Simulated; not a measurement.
# CaS (Oldhamite): what the settings do to the optical spectrum

How far do the settings move the optical read-outs of CaS (Oldhamite)? The cell comes from an older database entry, whose edges can differ from later determinations, mostly by under a per cent.

Calculated with an electronic-structure code; DFT, PBE, plane-wave PAW, default files, scalar-relativistic, independent-particle optical response without local fields.

The database entry behind the starting cell differs from later determinations by our own check (0.1 to 0.3 % short, probably kX units), so it need not match the best structure at ambient conditions.

## 1. The starting structure

It takes space group Fm-3m (No. 225, cubic). The conventional cell has a = 5.686 Å, b = 5.686 Å, c = 5.686 Å, α = 90.00°, β = 90.00°, γ = 90.00°. Ca has 6 S at 2.84 Å nearest. S has 6 Ca at 2.84 Å nearest. Farther neighbours and most contacts between anions are not listed.

As a file:

```cif
data_structure
_symmetry_space_group_name_H-M 'P 1'
_symmetry_Int_Tables_number 1
_cell_length_a 4.0206
_cell_length_b 4.0206
_cell_length_c 4.0206
_cell_angle_alpha 60.000
_cell_angle_beta 60.000
_cell_angle_gamma 60.000
_cell_volume 45.96
loop_
_atom_site_label
_atom_site_type_symbol
_atom_site_fract_x
_atom_site_fract_y
_atom_site_fract_z
_atom_site_occupancy
Ca1 Ca 0.00000 0.00000 0.00000 1
S2 S 0.50000 0.50000 0.50000 1
```

## 2. Spectrum

The spectrum is a sum over vertical transitions between filled and empty bands at the fixed density, so many empty bands are needed.

Input file input.yaml:

```yaml
crystal:
  lattice:
    - [0.0, 2.843, 2.843]
    - [2.843, 0.0, 2.843]
    - [2.843, 2.843, 0.0]
  atoms:
    - { symbol: Ca, position: [0.0, 0.0, 0.0] }
    - { symbol: S, position: [0.5, 0.5, 0.5] }
kpoints:
  mp_grid: { grid: [7, 7, 7] }
scf:
  occupations: { method: fixed }
hamiltonian:
  xc: pbe
  pseudopotentials: { kind: paw }
output:
  optics:
    e_range: [0, 22]
    de: 0.05
    sigma: 0.15
    nscf_kmesh: { grid: [12, 12, 12] }
    bands: { spectra_wanted_up_to: 22 }
```

The run is started by

```
> dft run input.yaml --threads 4 --pin off --max-ram 8192MiB --backend cpu --events-out ev --progress --plain --runs-dir out
```

Numbers of over 12 decimals in the logs are rounded to 6 here.

The log of the run:

```text
[...]
Crystal: 2 atoms, lattice volume = 45.958 Å³
Basis set: ecut = 420 eV, 893 PW (Γ)
Bands: 12, of which v1, the nominal top of the filled ones, is band 8 counted from 1 (7 counted from 0)
[...]
Space group: Fm-3m (ITA 225), of the structure as read, at distance tolerance 3.6e-5 Å
k-points: 20 of 343
[...]
preconditioner: auto → none  [insulator: Δε(μ)=2.413 eV  Ē_g=16.329 eV  n_scr=14 (ndim 8)  ℏωp=20.5 eV  f_vac=0.000  ε∞_Penn≈2.6]
[...]
SCF 1 converged in 9 iterations: F = -2723.260443 eV  dr2 = 9.71e-12
[...]
SCF converged after 9 iterations
Free energy (F): -2723.260443 eV
[...]
Fermi energy:    6.018164 eV
[...]
(head of the table of spectra)
# eps_inf(xx yy zz) = 5.461121 5.461121 5.461121
# eps_inf_bands = all
# eps_inf_summed_bands(xx yy zz) = 5.450479 5.450479 5.450479
# eps_inf_completed(xx yy zz) = 5.461121 5.461121 5.461121
# k_sum = mesh_cells
# eps2_relative_error = 0.0022
# eps_inf_relative_error = 0.0037
# f_sum_n_eff(xx yy zz) = 12.192063 12.192063 12.192063 of n_electrons = 16.000000
# f_sum_n_eff_momentum_only(xx yy zz) = 13.282143 13.282143 13.282143
# n_bands = 35
# n_bands_set_by = photon_energy
# valid_up_to_ev = 28.427020
# evaluated_top_ev = 75.000000
# all_electron_strengths = true
# band_completion = completed
# lanczos_steps = 6
# wanted_up_to_ev = 22.000000
# change_inside_cells = 0.0001 (estimated)
```

Run time: 5.2 s. Hardware: 4 threads of Arm Neoverse V2, shared host; peak memory 0.66 GiB; 19 s of CPU time.

Numbers from this step:

| Property | Result |
| --- | --- |
| electronic dielectric constant ε∞, mean over x, y and z (by symmetry where fewer were run) | 5.461 |
| absorption onset, first axis (α over 10⁴ cm⁻¹, or the direct gap if that lies higher) | 3.161 eV |
| main peak of Im epsilon, first axis | 6.241 eV |
| centre of weight of the strongest loss peak in the window | 17.29 eV |
| photocurrent from vertical transitions in a film 500 nm thick on a perfect mirror (two passes), AM1.5G, no front reflection, all carriers collected | 1.162 mA/cm² |
| least direct gap on the mesh | 3.161 eV |
| bands summed | 35 |
| spectra valid up to | 28.43 eV |
| program's estimate of the k-sum error in Im epsilon | 0.22 % |
| electrons in the f-sum | 12.19 |

The Im ε, any direction by photon energy; read off at these points:

```
photon energy (eV)  Im ε, any direction
              2.50                    0
              3.00               0.0673
              3.50                 2.90
              4.00                 4.39
              4.50                 5.65
              5.00                 6.55
              5.50                 6.99
              6.00                 7.59
              6.25                 8.15
              6.50                 7.28
              7.00                 7.28
              7.50                 7.12
              8.00                 5.83
              8.50                 3.68
              9.00                 3.31
              9.50                 1.78
             10.00                 1.35
             10.50                 1.67
             11.00                 1.61
             11.50                 2.32
             12.00                 2.38
             12.50                 1.54
             13.00                0.951
             13.50                 0.95
             14.00                0.871
             14.50                0.838
             15.00                0.461
             15.50                0.606
             16.00                0.454
             16.50                0.409
             17.00                0.560
             17.50                0.162
             18.00                0.155
             18.50                0.204
             19.00                0.138
             19.50                0.117
             20.00                0.106
             20.50               0.0768
             21.00               0.0766
             21.50               0.0855
             22.00               0.0306
```

## 3. Sum at the mesh points, 11×11×11

Without k·p interpolation the sum runs over the mesh points alone, as most programs do it; it is cheaper and noisier.

Edit input.yaml of step 2 so:

```diff
@@ -20,3 +20,4 @@
     sigma: 0.15
-    nscf_kmesh: { grid: [12, 12, 12] }
+    nscf_kmesh: { grid: [11, 11, 11] }
+    kdotp_interpolation: "off"
     bands: { spectra_wanted_up_to: 22 }
```

The log of the run:

```text
[...]
Crystal: 2 atoms, lattice volume = 45.958 Å³
Basis set: ecut = 420 eV, 893 PW (Γ)
Bands: 12, of which v1, the nominal top of the filled ones, is band 8 counted from 1 (7 counted from 0)
[...]
k-points: 20 of 343
[...]
SCF 1 converged in 9 iterations: F = -2723.260443 eV  dr2 = 9.71e-12
[...]
SCF converged after 9 iterations
Free energy (F): -2723.260443 eV
[...]
Fermi energy:    6.018164 eV
[...]
(head of the table of spectra)
# eps_inf(xx yy zz) = 5.461996 5.461996 5.461996
# eps_inf_bands = all
# eps_inf_summed_bands(xx yy zz) = 5.451350 5.451350 5.451350
# eps_inf_completed(xx yy zz) = 5.461996 5.461996 5.461996
# k_sum = mesh_points (output.optics.kdotp_interpolation: off)
# eps_inf_relative_error = 0.0001
# f_sum_n_eff(xx yy zz) = 12.191848 12.191848 12.191848 of n_electrons = 16.000000
# f_sum_n_eff_momentum_only(xx yy zz) = 13.280875 13.280875 13.280875
# n_bands = 35
# n_bands_set_by = photon_energy
# valid_up_to_ev = 28.427020
# evaluated_top_ev = 74.300000
# all_electron_strengths = true
# band_completion = completed
# lanczos_steps = 6
# wanted_up_to_ev = 22.000000
```

Elapsed: 2.5 s, on 4 threads; peak memory 0.34 GiB.

This step gave:

- electronic dielectric constant ε∞, mean over x, y and z (by symmetry where fewer were run): 5.462
- centre of weight of the strongest loss peak in the window: 17.27 eV
- least direct gap on the mesh: 3.179 eV

The sum runs over mesh points 0.17 Å⁻¹ apart with no interpolation, so peaks are partly noise of the mesh and static values carry its error.

The Im ε has structure finer than the step of the table below, so its rows give means over 1 eV, whole bins alone (the curve runs from 0 to 22 eV). Peaks (eV: height): base run 6.2: 8.15, 11.9: 2.39; sum at the mesh points, 11×11×11 5.3: 7.68, 5.9: 10.0, 6.6: 9.00, 7.4: 7.93, 8.4: 4.86, 11.4: 2.74.

The runs together. The Im ε by photon energy; means over each step:

```
photon energy (eV)  base run  sum at the mesh points, 11×11×11
                 2         0                                 0
                 3     0.714                             0.692
                 4      4.45                              4.42
                 5      6.41                              6.58
                 6      7.54                              7.17
                 7      7.04                              7.28
                 8      5.67                              5.66
                 9      3.01                              3.06
                10      1.47                              1.46
                11      1.87                              1.88
                12      2.18                              2.14
                13      1.04                              1.05
                14     0.904                             0.888
                15     0.564                             0.577
                16     0.474                             0.487
                17     0.432                             0.425
                18     0.165                             0.161
                19     0.156                             0.158
                20     0.104                             0.105
                21    0.0806                            0.0795
```

ε∞ stays at 5.46, the least direct gap goes from 3.16 to 3.18 eV and the centre of weight of the strongest loss peak stays at 17.3 eV, in 48 % of the base run's time.

## 4. Norm-conserving files

The geometry of step 2 again, with the potentials and the cutoff changed.

Another family of potentials for the same physics.

This step: DFT, PBE, plane waves, norm-conserving files, scalar-relativistic, independent-particle optical response without local fields.

input.yaml, the sections that differ from step 3:

```yaml
hamiltonian:
  xc: pbe
  pseudopotentials: { kind: nc }
output:
  optics:
    e_range: [0, 22]
    de: 0.05
    sigma: 0.15
    nscf_kmesh: { grid: [12, 12, 12] }
    bands: { spectra_wanted_up_to: 22 }
# crystal, kpoints, scf: as in step 3
```

The cutoff isn't typed and follows the default for these files.

The log of the run:

```text
[...]
Crystal: 2 atoms, lattice volume = 45.958 Å³
Basis set: ecut = 925.187132 eV, 2891 PW (Γ)
Bands: 12, of which v1, the nominal top of the filled ones, is band 8 counted from 1 (7 counted from 0)
[...]
k-points: 20 of 343
[...]
SCF 1 converged in 8 iterations: F = -1357.176760 eV  dr2 = 1.67e-9
[...]
SCF converged after 8 iterations
Free energy (F): -1357.176760 eV
[...]
Fermi energy:    6.088719 eV
[...]
(head of the table of spectra)
# eps_inf(xx yy zz) = 5.470565 5.470565 5.470565
# eps_inf_bands = all
# eps_inf_summed_bands(xx yy zz) = 5.462823 5.462823 5.462823
# eps_inf_completed(xx yy zz) = 5.470565 5.470565 5.470565
# k_sum = mesh_cells
# eps2_relative_error = 0.0022
# eps_inf_relative_error = 0.0037
# f_sum_n_eff(xx yy zz) = 12.430824 12.430824 12.430824 of n_electrons = 16.000000
# f_sum_n_eff_momentum_only(xx yy zz) = 18.297498 18.297498 18.297498
# n_bands = 35
# n_bands_set_by = photon_energy
# valid_up_to_ev = 28.411018
# evaluated_top_ev = 75.000000
# band_completion = completed
# lanczos_steps = 8
# wanted_up_to_ev = 22.000000
# change_inside_cells = 0.0001 (estimated)
```

It took 11 s on 4 threads; peak memory 0.85 GiB.

Read-outs, printed or worked out from the files:

| Property | Result |
| --- | --- |
| electronic dielectric constant ε∞, mean over x, y and z (by symmetry where fewer were run) | 5.471 |
| absorption onset, first axis (α over 10⁴ cm⁻¹, or the direct gap if that lies higher) | 3.163 eV |
| main peak of Im epsilon, first axis | 6.242 eV |
| centre of weight of the strongest loss peak in the window | 17.30 eV |
| photocurrent from vertical transitions in a film 500 nm thick on a perfect mirror (two passes), AM1.5G, no front reflection, all carriers collected | 1.155 mA/cm² |
| least direct gap on the mesh | 3.163 eV |
| spectra valid up to | 28.41 eV |
| electrons in the f-sum | 12.43 |

The runs together. The Im ε by photon energy; read off at these points:

```
photon energy (eV)  base run  norm-conserving files
              2.50         0                      0
              3.00    0.0673                 0.0642
              3.50      2.90                   2.89
              4.00      4.39                   4.39
              4.50      5.65                   5.65
              5.00      6.55                   6.55
              5.50      6.99                   6.99
              6.00      7.59                   7.59
              6.25      8.15                   8.14
              6.50      7.28                   7.29
              7.00      7.28                   7.28
              7.50      7.12                   7.14
              8.00      5.83                   5.82
              8.50      3.68                   3.67
              9.00      3.31                   3.31
              9.50      1.78                   1.78
             10.00      1.35                   1.35
             10.50      1.67                   1.70
             11.00      1.61                   1.63
             11.50      2.32                   2.35
             12.00      2.38                   2.42
             12.50      1.54                   1.56
             13.00     0.951                  0.965
             13.50      0.95                  0.961
             14.00     0.871                  0.883
             14.50     0.838                  0.860
             15.00     0.461                  0.473
             15.50     0.606                  0.624
             16.00     0.454                  0.468
             16.50     0.409                  0.420
             17.00     0.560                  0.581
             17.50     0.162                  0.167
             18.00     0.155                  0.160
             18.50     0.204                  0.209
             19.00     0.138                  0.141
             19.50     0.117                  0.120
             20.00     0.106                  0.108
             20.50    0.0768                 0.0793
             21.00    0.0766                 0.0784
             21.50    0.0855                 0.0885
             22.00    0.0306                 0.0320
```

ε∞ hardly moves (5.461 to 5.471), the least direct gap stays at 3.16 eV, the onset stays at 3.16 eV and the main peak stays at 6.24 eV, at 2.0 times the base run's time.

## 5. All-electron LAPW

The same functional with all electrons and no frozen core.

This step: DFT, PBE, all-electron LAPW, scalar-relativistic, independent-particle optical response without local fields.

Edit input.yaml of step 4 so:

```diff
@@ -14,3 +14,3 @@
   xc: pbe
-  pseudopotentials: { kind: nc }
+  pseudopotentials: { kind: all_electron, lapw: {} }
 output:
```

The log of the run:

```text
[...]
Crystal: 2 atoms, lattice volume = 45.958 Å³
Basis set: ecut = 195.096541 eV, 283 PW (Γ), exchange–correlation at level 2
Bands: 19, of which v1, the nominal top of the filled ones, is band 15 counted from 1 (14 counted from 0)
[...]
k-points: 20 of 343
[...]
SCF 1 converged in 9 iterations: F = -29381.483304 eV  dr2 = 3.46e-13
[...]
SCF converged after 9 iterations
Free energy (F): -29381.483304 eV
[...]
Fermi energy:    6.650894 eV
[...]
(head of the table of spectra)
# eps_inf(xx yy zz) = 5.450658 5.450658 5.450658
# eps_inf_bands = summed_not_served
# eps_inf_summed_bands(xx yy zz) = 5.450658 5.450658 5.450658
# eps_inf_relative_error = 0.0002
# f_sum_n_eff(xx yy zz) = 14.493889 14.493889 14.493889 of n_electrons = 30.000000
# n_bands = 44
# n_bands_set_by = photon_energy
# valid_up_to_ev = 32.950535
# evaluated_top_ev = 367.350000
```

It took 8.4 s on 4 threads; peak memory 0.34 GiB; 32 s of CPU time.

This step gave:

* electronic dielectric constant ε∞, mean over x, y and z (by symmetry where fewer were run): 5.451
* centre of weight of the strongest loss peak in the window: 17.31 eV
* least direct gap on the mesh: 3.161 eV
* bands summed: 44
* spectra valid up to: 32.95 eV
* electrons in the f-sum: 14.49

The sum runs over mesh points 0.16 Å⁻¹ apart with no interpolation, so peaks are partly noise of the mesh and static values carry its error.

The Im ε has structure finer than the step of the table below, so its rows give means over 1 eV, whole bins alone (the curve runs from 0 to 22 eV). Peaks (eV: height): base run 6.2: 8.15, 11.9: 2.39; all-electron LAPW 5.0: 7.78, 5.7: 10.1, 6.3: 10.1, 7.0: 8.17, 11.8: 2.52.

The runs together. Im ε against photon energy; means over each step:

```
photon energy (eV)  base run  all-electron LAPW
                 2         0                  0
                 3     0.714              0.691
                 4      4.45               4.44
                 5      6.41               6.16
                 6      7.54               7.98
                 7      7.04               6.94
                 8      5.67               5.62
                 9      3.01               2.98
                10      1.47               1.49
                11      1.87               1.86
                12      2.18               2.17
                13      1.04               1.04
                14     0.904              0.915
                15     0.564              0.566
                16     0.474              0.465
                17     0.432              0.444
                18     0.165              0.160
                19     0.156              0.158
                20     0.104              0.104
                21    0.0806             0.0794
```

ε∞ hardly moves (5.461 to 5.451), the least direct gap stays at 3.16 eV and the centre of weight of the strongest loss peak stays at 17.3 eV, at 1.6 times the base run's time. This run lacks the estimate for the higher bands; the summed bands alone gave 5.45 in the other. Part of this change is the error of a sum at mesh points without interpolation, not the method.

## 6. The ladder

Times are for 4 threads of Arm Neoverse V2, shared host. The runs compared:

```
no.                                                 run  electronic dielectric constant ε∞, mean over x, y and z (by symmetry where fewer were run)  least direct gap on the mesh (eV)  centre of weight of the strongest loss peak in the window (eV)   time  memory (GiB)
  1                                            spectrum                                                                                       5.461                              3.161                                                           17.29  5.2 s          0.66
  2  sum at the mesh points, 11×11×11 (k not converged)                                                                                       5.462                              3.179                                                           17.27  2.5 s          0.34
  3                               norm-conserving files                                                                                       5.471                              3.163                                                           17.30   11 s          0.85
  4                 all-electron LAPW (k not converged)                                                                                       5.451                              3.161                                                           17.31  8.4 s          0.34
```

## 7. Results

- electronic dielectric constant ε∞, mean over x, y and z (by symmetry where fewer were run) (independent particles): 5.46
- absorption onset, first axis (α over 10⁴ cm⁻¹, or the direct gap if that lies higher): 3.16 eV
- main peak of Im epsilon, first axis: 6.24 eV
- centre of weight of the strongest loss peak in the window, first axis: 17.3 eV
- photocurrent from vertical transitions in a film 500 nm thick on a perfect mirror (two passes), AM1.5G, no front reflection, all carriers collected: 1.16 mA/cm²

ε∞ changes by under 1 % in “norm-conserving files”, “sum at the mesh points, 11×11×11” and “all-electron LAPW”. Lines 0.15 eV wide carry a tail of absorption under the direct gap, past the threshold already at 3.06 eV. Excitons and phonon-assisted transitions are missing, and so are local fields; PBE gaps are as a rule too small, which pulls the onset down and ε∞ up. In the base run ε includes the program's bounded estimate of what the bands above those summed add.

[Logs are printed without paths, hosts, clocks, repeated set-up lines and the standing remarks that a program may print on its own settings, such as how far it seeks lower states.]

[Hosts, paths, dates, database ids (printed as entryN), source tags and the programs' standing remarks are cut or masked in the printed files.]
